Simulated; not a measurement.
# Preparing TiAl2O5 (Cmcm) as a host crystal

Aim: the runs on the perfect crystal TiAl2O5 (Cmcm) that a defect calculation needs first.

Calculated with an electronic-structure code; plane-wave PAW DFT, PBEsol; relaxation of the defect-free supercell from random displacements, a test of the host's stability.

## 1. The structure

The cell holds 128 atoms: 16 Ti, 32 Al and 80 O. Cell: a = 14.415 Å, b = 10.030 Å, c = 9.641 Å, α = 90.0°, β = 90.0°, γ = 111.1°.

## 2. Defect free supercell relaxed from displaced atoms

The input displaces the atoms at random before the relaxation, so that it can leave a symmetric saddle if there is one.

pristine.rattled/input.yaml

```yaml
crystal:
  lattice:
    - [-14.4153777015, 0.0, 0.0]
    - [3.6038444254, -9.3604646758, 0.0]
    - [0.0, 0.0, 9.6414942157]
  atoms:
    - { symbol: Ti, position: [0.0787786368, 0.3151145474, 0.25] }
    - { symbol: Ti, position: [0.1712213632, 0.1848854526, 0.75] }
    - { symbol: Al, position: [0.0898093744, 0.3592374975, 0.9438502108] }
    - { symbol: Al, position: [0.1601906256, 0.1407625025, 0.0561497892] }
    - { symbol: Al, position: [0.0898093744, 0.3592374975, 0.5561497892] }
    - { symbol: Al, position: [0.1601906256, 0.1407625025, 0.4438502108] }
    - { symbol: O, position: [0.0469123533, 0.1876494132, 0.0667433392] }
    - { symbol: O, position: [0.2030876467, 0.3123505868, 0.9332566608] }
    - { symbol: O, position: [0.2030876467, 0.3123505868, 0.5667433392] }
    - { symbol: O, position: [0.0469123533, 0.1876494132, 0.4332566608] }
    - { symbol: O, position: [0.1138303258, 0.4553213032, 0.1176034057] }
    - { symbol: O, position: [0.1361696742, 0.0446786968, 0.8823965943] }
    - { symbol: O, position: [0.1839461006, 0.2357844022, 0.25] }
    - { symbol: O, position: [0.0660538994, 0.2642155977, 0.75] }
    - { symbol: O, position: [0.1138303258, 0.4553213032, 0.3823965943] }
    - { symbol: O, position: [0.1361696742, 0.0446786968, 0.6176034057] }
    - { symbol: Ti, position: [0.0787786368, 0.8151145474, 0.25] }
    - { symbol: Ti, position: [0.1712213632, 0.6848854526, 0.75] }
    - { symbol: Al, position: [0.0898093744, 0.8592374975, 0.9438502108] }
    - { symbol: Al, position: [0.1601906256, 0.6407625025, 0.0561497892] }
    - { symbol: Al, position: [0.0898093744, 0.8592374975, 0.5561497892] }
    - { symbol: Al, position: [0.1601906256, 0.6407625025, 0.4438502108] }
    - { symbol: O, position: [0.0469123533, 0.6876494132, 0.0667433392] }
    - { symbol: O, position: [0.2030876467, 0.8123505868, 0.9332566608] }
    - { symbol: O, position: [0.2030876467, 0.8123505868, 0.5667433392] }
    - { symbol: O, position: [0.0469123533, 0.6876494132, 0.4332566608] }
    - { symbol: O, position: [0.1138303258, 0.9553213032, 0.1176034057] }
    - { symbol: O, position: [0.1361696742, 0.5446786968, 0.8823965943] }
    - { symbol: O, position: [0.1839461006, 0.7357844022, 0.25] }
    - { symbol: O, position: [0.0660538994, 0.7642155978, 0.75] }
[... 92 atom lines left out ...]
    - { symbol: O, position: [0.8638303258, 0.9553213032, 0.1176034057] }
    - { symbol: O, position: [0.8861696742, 0.5446786968, 0.8823965943] }
    - { symbol: O, position: [0.9339461006, 0.7357844022, 0.25] }
    - { symbol: O, position: [0.8160538994, 0.7642155978, 0.75] }
    - { symbol: O, position: [0.8638303258, 0.9553213032, 0.3823965943] }
    - { symbol: O, position: [0.8861696742, 0.5446786968, 0.6176034057] }
basis:
  ecutwfc: 420
  xc_grid: 2
hamiltonian:
  xc: pbesol
kpoints:
  mp_grid: { grid: [1, 1, 1] }
scf:
  occupations: { method: fermi_dirac, width: 0.01 }
  max_iter: 80
output:
  forces: true
relax:
  f_tol: 0.01
  max_steps: 120
  random_displacement: { amplitude: 0.08, seed: 57 }
checkpoint:
  write: "../pristine.rattled.run"
  compress: false
  write_wavefunctions: false
  write_every: 100000
```

The run is started by

```bash
$ dft run input.yaml --threads 4 --pin off --max-ram 7536MiB --backend cpu --events-out ev --progress --plain --runs-dir out
```

Numbers of over 12 decimals in the logs are rounded to 6 here.

The log of the run:

```text
[... repeated set-up lines and file paths are left out, and long positions are rounded to six places ...]
Engine: dft, aarch64-unknown-linux-gnu
Pseudopotentials: kind: paw
Pseudopotential: Ti, paw, valence charge 12, recommended cutoff 420 eV (normal), Ti.paw
Pseudopotential: Al, paw, valence charge 3, recommended cutoff 420 eV (normal), Al.paw
Pseudopotential: O, paw, valence charge 6, recommended cutoff 420 eV (normal), O.paw
Functional definition: PBEsol
  exchange = pbesol_x
  correlation = pbesol_c
Crystal: 128 atoms, lattice volume = 1300.971 Å³
Basis set: ecut = 420 eV, 25385 PW (Γ), exchange–correlation on 200×144×144 points (8 copies of the dense FFT grid, shifted against one another)
Bands: 512, of which v1, the nominal top of the filled ones, is band 384 counted from 1 (383 counted from 0)
Symmetry: 1 space group operations
k-points: 1
Non-local potential: Ti, projectors of the file, l = 0: 3, l = 1: 2, l = 2: 3, l = 3: 1
Non-local potential: Al, projectors of the file, l = 0: 2, l = 1: 2, l = 2: 1
Non-local potential: O, projectors of the file, l = 0: 2, l = 1: 2, l = 2: 1
PAW form: soft (Blöchl's): semilocal exchange-correlation on the pseudo side does not see the compensation charge
PAW frozen core: Ti, regenerated for the run's functional, and the local potential with it (the file was generated under x = pbe(κ = 0.804, μ = 0.219515), c = pbe(β = 0.066725))
PAW frozen core: Al, regenerated for the run's functional, and the local potential with it (the file was generated under x = pbe(κ = 0.804, μ = 0.219515), c = pbe(β = 0.066725))
PAW frozen core: O, regenerated for the run's functional, and the local potential with it (the file was generated under x = pbe(κ = 0.804, μ = 0.219515), c = pbe(β = 0.066725))
PAW one-centre angular grid: Ti, 590 points (default); XC on 64 Gauss nodes
PAW one-centre angular grid: Al, 110 points (default); XC on 64 Gauss nodes
PAW one-centre angular grid: O, 110 points (default); XC on 64 Gauss nodes
Initial density: superposition of atomic densities (neutral atoms: chi_scale 0, normalization atom), corrected by the library's trained network
Initial wavefunctions: pseudopotential atomic-orbital guess
Functional: x = pbesol(κ = 0.804, μ = 0.123457), c = pbesol(β = 0.046)
SCF iter   1: F=—  HF=-101418.820807 eV  |F-HF|=—  |Δ(HF+E_count)|=         —  Δρ=1.59e-2  dr2=2.66e0  ethr=1.77e-3  ⟨swp⟩=6.0  Hψ=2012  notcnv=0  defer=97
preconditioner: auto → Resta (q_TF=auto, 2.499 Å⁻¹)  ε∞=5.3  [insulator: Δε(μ)=2.446 eV  Ē_g=12.630 eV  σ=0.010 eV  W_gap=1.00  n_scr=332 (ndim 8)  ℏωp=26.0 eV  f_vac=0.053  D(μ)=0.00/eV (n_scr^D=0)  ε∞_Penn≈5.3]
SCF iter   2: F=—  HF=-101418.282056 eV  |F-HF|=—  |Δ(HF+E_count)|=   5.39e-1  Δρ=6.33e-3  dr2=5.78e-1  ethr=3.47e-4  ⟨swp⟩=2.0  Hψ=824  notcnv=0  defer=120
SCF iter   3: F=—  HF=-101418.189660 eV  |F-HF|=—  |Δ(HF+E_count)|=   9.24e-2  Δρ=2.13e-3  dr2=4.76e-2  ethr=7.52e-5  ⟨swp⟩=5.0  Hψ=648  notcnv=0  defer=120
SCF iter   4: F=—  HF=-101418.185182 eV  |F-HF|=—  |Δ(HF+E_count)|=   4.48e-3  Δρ=8.30e-4  dr2=7.12e-3  ethr=6.20e-6  ⟨swp⟩=4.0  Hψ=649  notcnv=0  defer=120
SCF iter   5: F=—  HF=-101418.185877 eV  |F-HF|=—  |Δ(HF+E_count)|=   6.95e-4  Δρ=4.37e-4  dr2=2.70e-3  ethr=9.26e-7  ⟨swp⟩=4.0  Hψ=772  notcnv=0  defer=120
SCF iter   6: F=—  HF=-101418.185588 eV  |F-HF|=—  |Δ(HF+E_count)|=   2.90e-4  Δρ=1.25e-4  dr2=2.09e-4  ethr=3.51e-7  ⟨swp⟩=4.0  Hψ=789  notcnv=0  defer=120
SCF iter   7: F=—  HF=-101418.186730 eV  |F-HF|=—  |Δ(HF+E_count)|=   1.14e-3  Δρ=6.03e-5  dr2=4.60e-5  ethr=2.72e-8  ⟨swp⟩=3.0  Hψ=971  notcnv=0  defer=120
SCF iter   8: F=—  HF=-101418.186750 eV  |F-HF|=—  |Δ(HF+E_count)|=   1.95e-5  Δρ=2.32e-5  dr2=7.94e-6  ethr=5.99e-9  ⟨swp⟩=2.0  Hψ=630  notcnv=0  defer=120
SCF iter   9: F=-101418.186751 eV  HF=-101418.186751 eV  |F-HF|=2.51e-8  |Δ(HF+E_count)|=   1.25e-6  Δρ=1.04e-5  dr2=1.62e-6  ethr=3.26e-10  ⟨swp⟩=4.0  Hψ=1439  notcnv=0
SCF 1 converged in 9 iterations: F = -101418.186751 eV  dr2 = 1.62e-6
  greatest PAW one-centre occupation: 0.999 electrons in one spin orbital (limit 2), on the Ti atom at site 113 (counted from 0), in its partial waves of l = 0
relax step   1: F+E_penalty+E_count = -101418.18675080 eV  Δ(F+E_penalty+E_count) = +0.000e0 eV  max|allowed force component| = 3.704e0 eV/Å  Δτ_max = 0.0000 Å  (9 SCF iters, dr2 threshold 2.50e-6 eV, accepted)
[... the SCF cycles and remarks between the steps are left out from here to the last step ...]
relax step   2: F+E_penalty+E_count = -101423.07673862 eV  Δ(F+E_penalty+E_count) = -4.890e0 eV  max|allowed force component| = 1.954e0 eV/Å  Δτ_max = 0.0879 Å  (7 SCF iters, dr2 threshold 1.00e-4 eV, accepted)
relax step   3: F+E_penalty+E_count = -101425.64606311 eV  Δ(F+E_penalty+E_count) = -2.569e0 eV  max|allowed force component| = 8.084e-2 eV/Å  Δτ_max = 0.0865 Å  (7 SCF iters, dr2 threshold 1.00e-4 eV, accepted)
relax step   4: F+E_penalty+E_count = -101425.65713688 eV  Δ(F+E_penalty+E_count) = -1.107e-2 eV  max|allowed force component| = 7.854e-3 eV/Å  Δτ_max = 0.0140 Å  (8 SCF iters, dr2 threshold 4.08e-7 eV, accepted)
iter 1 solved again at ethr=3.88e-11 eV; its pass at ethr=3.10e-3 eV (dr2=2.98e-7 eV) is discarded
SCF iter   1: F=—  HF=-101425.657094 eV  |F-HF|=—  |Δ(HF+E_count)|=         —  Δρ=5.86e-6  dr2=3.32e-7  ethr=3.88e-11  ⟨swp⟩=2.0  Hψ=1459  notcnv=0  defer=122
SCF iter   2: F=—  HF=-101425.657137 eV  |F-HF|=—  |Δ(HF+E_count)|=   4.34e-5  Δρ=3.55e-6  dr2=1.45e-7  ethr=3.88e-11  ⟨swp⟩=3.0  Hψ=979  notcnv=0  defer=122
SCF iter   3: F=-101425.657137 eV  HF=-101425.657137 eV  |F-HF|=1.32e-8  |Δ(HF+E_count)|=   1.11e-8  Δρ=1.78e-6  dr2=3.39e-8  ethr=1.30e-11  ⟨swp⟩=3.0  Hψ=1283  notcnv=0
SCF 5 converged in 3 iterations: F = -101425.657137 eV  dr2 = 3.39e-8
relax step   5: F+E_penalty+E_count = -101425.65713696 eV  Δ(F+E_penalty+E_count) = -7.704e-8 eV  max|allowed force component| = 7.874e-3 eV/Å  Δτ_max = 0.0000 Å  (3 SCF iters, accepted)
SCF converged after 3 iterations
Free energy (F): -101425.657137 eV
Harris-Foulkes:  -101425.657137 eV  (|F-HF|=1.32e-8)
Internal energy: -101425.657137 eV  (E = F + TS)
E sigma→0 (E₀):  -101425.657137 eV
Fermi energy:    8.335326 eV
--- Per-component energies (eV) ---
  E_band       = -3714.919323
  E_kinetic    = 19383.353047
  E_local      = -49209.279570  (includes V_loc(G=0)·N_el)
  E_nonlocal   = 4219.867949
  E_hartree    = 19026.640683
  E_xc         = -8733.441888
  E_vxc        = -10487.285968  (∫ρ·V_xc dr)
  E_paw        = -43091.421628  (= ΣΔE_a)
  E_vpaw       = -5675.044794  (= ΣTr[D̂ρ^β])
  E_aug_tail   = 0.200562  (compensation charges beyond the density's cutoff)
[...]
atom  28  O     -0.00191876     0.00148832    -0.00016079
  atom  29  O     -0.00353684     0.00049230     0.00129596
  atom  30  O     -0.00284202     0.00008834     0.00115506
  atom  31  O      0.00221703     0.00135060     0.00064635
  atom  32  O     -0.00133321     0.00055110    -0.00021030
  atom  33  Ti     0.00068087    -0.00244488     0.00193332
  atom  34  Ti    -0.00047399     0.00112412    -0.00078603
  atom  35  Al    -0.00004036    -0.00071446    -0.00152107
  atom  36  Al    -0.00007240     0.00282663     0.00034264
  atom  37  Al     0.00007254    -0.00156092     0.00242507
  atom  38  Al     0.00111475    -0.00010465    -0.00134178
  atom  39  O      0.00003830    -0.00021107     0.00054806
  atom  40  O     -0.00022701    -0.00162209    -0.00103482
[...]
atom 117  Al    -0.00108140     0.00026341    -0.00206056
  atom 118  Al     0.00114582     0.00121426     0.00357206
  atom 119  O     -0.00111350     0.00025360     0.00023563
  atom 120  O     -0.00268269     0.00141645     0.00004941
  atom 121  O      0.00032537     0.00201710     0.00059456
  atom 122  O     -0.00001629     0.00034930     0.00161927
  atom 123  O      0.00177162     0.00071757    -0.00194307
  atom 124  O     -0.00227865     0.00127154     0.00290874
  atom 125  O     -0.00039328    -0.00041662    -0.00041673
  atom 126  O     -0.00017396     0.00018323     0.00167336
  atom 127  O      0.00001674    -0.00000721     0.00024192
  atom 128  O     -0.00192807     0.00174311    -0.00050741
  max |Σ_I F_I| component: 3.02e-5 eV/Å
--- Relaxed structure (5 steps of the walk, 5 accepted, 0 SCFs on fresh bases) ---
  F+E_penalty+E_count = -101425.65713696 eV   max|allowed force component| = 7.874e-3 eV/Å
  atoms:
    - { symbol: Ti, position: [0.079141, 0.315637, 0.250366] }
    - { symbol: Ti, position: [0.171359, 0.185205, 0.750346] }
    - { symbol: Al, position: [0.090019, 0.359565, 0.944224] }
    - { symbol: Al, position: [0.160463, 0.141288, 0.056527] }
    - { symbol: Al, position: [0.090029, 0.359539, 0.556533] }
    - { symbol: Al, position: [0.160518, 0.141305, 0.444173] }
    - { symbol: O, position: [0.047192, 0.188152, 0.067105] }
    - { symbol: O, position: [0.203301, 0.312724, 0.933646] }
    - { symbol: O, position: [0.203340, 0.312700, 0.567059] }
    - { symbol: O, position: [0.047217, 0.188140, 0.433654] }
    - { symbol: O, position: [0.113982, 0.455758, 0.117947] }
    - { symbol: O, position: [0.136435, 0.045115, 0.882778] }
    - { symbol: O, position: [0.184202, 0.236105, 0.250369] }
    - { symbol: O, position: [0.066302, 0.264784, 0.750313] }
    - { symbol: O, position: [0.114002, 0.455731, 0.382796] }
    - { symbol: O, position: [0.136541, 0.045102, 0.617896] }
    - { symbol: Ti, position: [0.079115, 0.815613, 0.250333] }
    - { symbol: Ti, position: [0.171414, 0.685199, 0.750366] }
    - { symbol: Al, position: [0.090014, 0.859541, 0.944157] }
    - { symbol: Al, position: [0.160488, 0.641345, 0.056536] }
    - { symbol: Al, position: [0.090057, 0.859539, 0.556482] }
    - { symbol: Al, position: [0.160496, 0.641280, 0.444185] }
    - { symbol: O, position: [0.047169, 0.688135, 0.067049] }
    - { symbol: O, position: [0.203313, 0.812722, 0.933633] }
    - { symbol: O, position: [0.203342, 0.812680, 0.567019] }
    - { symbol: O, position: [0.047201, 0.688112, 0.433602] }
    - { symbol: O, position: [0.113953, 0.955711, 0.117881] }
    - { symbol: O, position: [0.136464, 0.545123, 0.882811] }
    - { symbol: O, position: [0.184193, 0.736083, 0.250279] }
    - { symbol: O, position: [0.066339, 0.764764, 0.750289] }
    - { symbol: O, position: [0.114075, 0.955742, 0.382751] }
    - { symbol: O, position: [0.136512, 0.545101, 0.617923] }
    - { symbol: Ti, position: [0.329142, 0.315564, 0.250303] }
    - { symbol: Ti, position: [0.421356, 0.185177, 0.750358] }
    - { symbol: Al, position: [0.340000, 0.359489, 0.944178] }
    - { symbol: Al, position: [0.410488, 0.141272, 0.056526] }
    - { symbol: Al, position: [0.340029, 0.359501, 0.556467] }
    - { symbol: Al, position: [0.410492, 0.141229, 0.444181] }
    - { symbol: O, position: [0.297161, 0.188072, 0.067061] }
    - { symbol: O, position: [0.453294, 0.312641, 0.933665] }
    - { symbol: O, position: [0.453304, 0.312652, 0.567092] }
    - { symbol: O, position: [0.297216, 0.188097, 0.433559] }
    - { symbol: O, position: [0.363996, 0.455694, 0.117898] }
    - { symbol: O, position: [0.386521, 0.045072, 0.882786] }
    - { symbol: O, position: [0.434222, 0.236044, 0.250283] }
    - { symbol: O, position: [0.316292, 0.264709, 0.750396] }
    - { symbol: O, position: [0.364018, 0.455679, 0.382743] }
    - { symbol: O, position: [0.386463, 0.045061, 0.617906] }
    - { symbol: Ti, position: [0.329134, 0.815568, 0.250314] }
    - { symbol: Ti, position: [0.421411, 0.685154, 0.750346] }
    - { symbol: Al, position: [0.340038, 0.859503, 0.944140] }
    - { symbol: Al, position: [0.410483, 0.641257, 0.056485] }
    - { symbol: Al, position: [0.340045, 0.859503, 0.556501] }
    - { symbol: Al, position: [0.410468, 0.641217, 0.444158] }
    - { symbol: O, position: [0.297186, 0.688105, 0.067010] }
    - { symbol: O, position: [0.453343, 0.812650, 0.933598] }
    - { symbol: O, position: [0.453309, 0.812618, 0.567077] }
    - { symbol: O, position: [0.297196, 0.688095, 0.433575] }
    - { symbol: O, position: [0.364006, 0.955693, 0.117914] }
    - { symbol: O, position: [0.386472, 0.545044, 0.882753] }
    - { symbol: O, position: [0.434192, 0.735989, 0.250260] }
    - { symbol: O, position: [0.316320, 0.764726, 0.750392] }
    - { symbol: O, position: [0.364091, 0.955677, 0.382769] }
    - { symbol: O, position: [0.386483, 0.545052, 0.617898] }
    - { symbol: Ti, position: [0.579145, 0.315561, 0.250326] }
    - { symbol: Ti, position: [0.671361, 0.185169, 0.750299] }
    - { symbol: Al, position: [0.590000, 0.359463, 0.944128] }
    - { symbol: Al, position: [0.660472, 0.141221, 0.056486] }
    - { symbol: Al, position: [0.590001, 0.359493, 0.556485] }
    - { symbol: Al, position: [0.660466, 0.141205, 0.444122] }
[...]
- { symbol: Ti, position: [0.579110, 0.815522, 0.250275] }
    - { symbol: Ti, position: [0.671419, 0.685151, 0.750294] }
    - { symbol: Al, position: [0.590050, 0.859473, 0.944106] }
    - { symbol: Al, position: [0.660496, 0.641209, 0.056447] }
    - { symbol: Al, position: [0.590006, 0.859480, 0.556453] }
    - { symbol: Al, position: [0.660490, 0.641252, 0.444123] }
[...]
- { symbol: Ti, position: [0.829120, 0.315544, 0.250334] }
    - { symbol: Ti, position: [0.921375, 0.185208, 0.750310] }
    - { symbol: Al, position: [0.839998, 0.359494, 0.944152] }
    - { symbol: Al, position: [0.910494, 0.141265, 0.056495] }
    - { symbol: Al, position: [0.839990, 0.359504, 0.556486] }
    - { symbol: Al, position: [0.910503, 0.141294, 0.444140] }
[...]
- { symbol: O, position: [0.863974, 0.455688, 0.382734] }
    - { symbol: O, position: [0.886515, 0.045097, 0.617865] }
    - { symbol: Ti, position: [0.829119, 0.815593, 0.250312] }
    - { symbol: Ti, position: [0.921432, 0.685194, 0.750269] }
    - { symbol: Al, position: [0.840046, 0.859514, 0.944109] }
    - { symbol: Al, position: [0.910471, 0.641217, 0.056466] }
    - { symbol: Al, position: [0.840033, 0.859521, 0.556496] }
    - { symbol: Al, position: [0.910491, 0.641287, 0.444076] }
    - { symbol: O, position: [0.797198, 0.688091, 0.067020] }
    - { symbol: O, position: [0.953313, 0.812681, 0.933546] }
    - { symbol: O, position: [0.953355, 0.812730, 0.567003] }
    - { symbol: O, position: [0.797193, 0.688105, 0.433585] }
    - { symbol: O, position: [0.864057, 0.955697, 0.117875] }
    - { symbol: O, position: [0.886477, 0.545073, 0.882714] }
    - { symbol: O, position: [0.934188, 0.736025, 0.250356] }
    - { symbol: O, position: [0.816336, 0.764725, 0.750233] }
    - { symbol: O, position: [0.864010, 0.955704, 0.382747] }
    - { symbol: O, position: [0.886484, 0.545103, 0.617835] }
```

Elapsed: 2.4 min, on 4 threads of Arm Neoverse N1, shared host; peak memory 2 GiB.

The steps of the relaxation:

| step | energy less that of the first step (eV) | largest force component (eV/Å) |
| --- | --- | --- |
| 1 | 0.0000 | 3.7041 |
| 2 | -4.8900 | 1.9539 |
| 3 | -7.4593 | 0.0808 |
| 4 | -7.4704 | 0.0079 |
| 5 | -7.4704 | 0.0079 |

The relaxation ends 58 meV an atom lower than the displaced start, with a largest force component of 0.0079 eV/Å.

## 3. Results

| Item | Value |
| --- | --- |
| symmetric supercell less the displaced and relaxed one | 0.000 eV |

What this shows: The energy fell by 7.470 eV from the randomly displaced start; the atoms end within 0.005 Å of the sites as typed, once the mean shift is taken out. The displaced cell ends within 0.01 eV of the symmetric one, so no lower structure shows in this supercell. All at zero temperature.

[Logs are printed without paths, hosts, clocks, repeated set-up lines and the standing remarks that a program may print on its own settings, such as how far it seeks lower states.]

[Hosts, paths, dates, database ids (printed as entryN), source tags and the programs' standing remarks are cut or masked in the printed files.]

[Runs of the host that timed out are not shown.]

[For some hosts the program warned that the k-mesh of the response run may be too coarse for force constants and the static dielectric constant; such warnings are not always shown.]
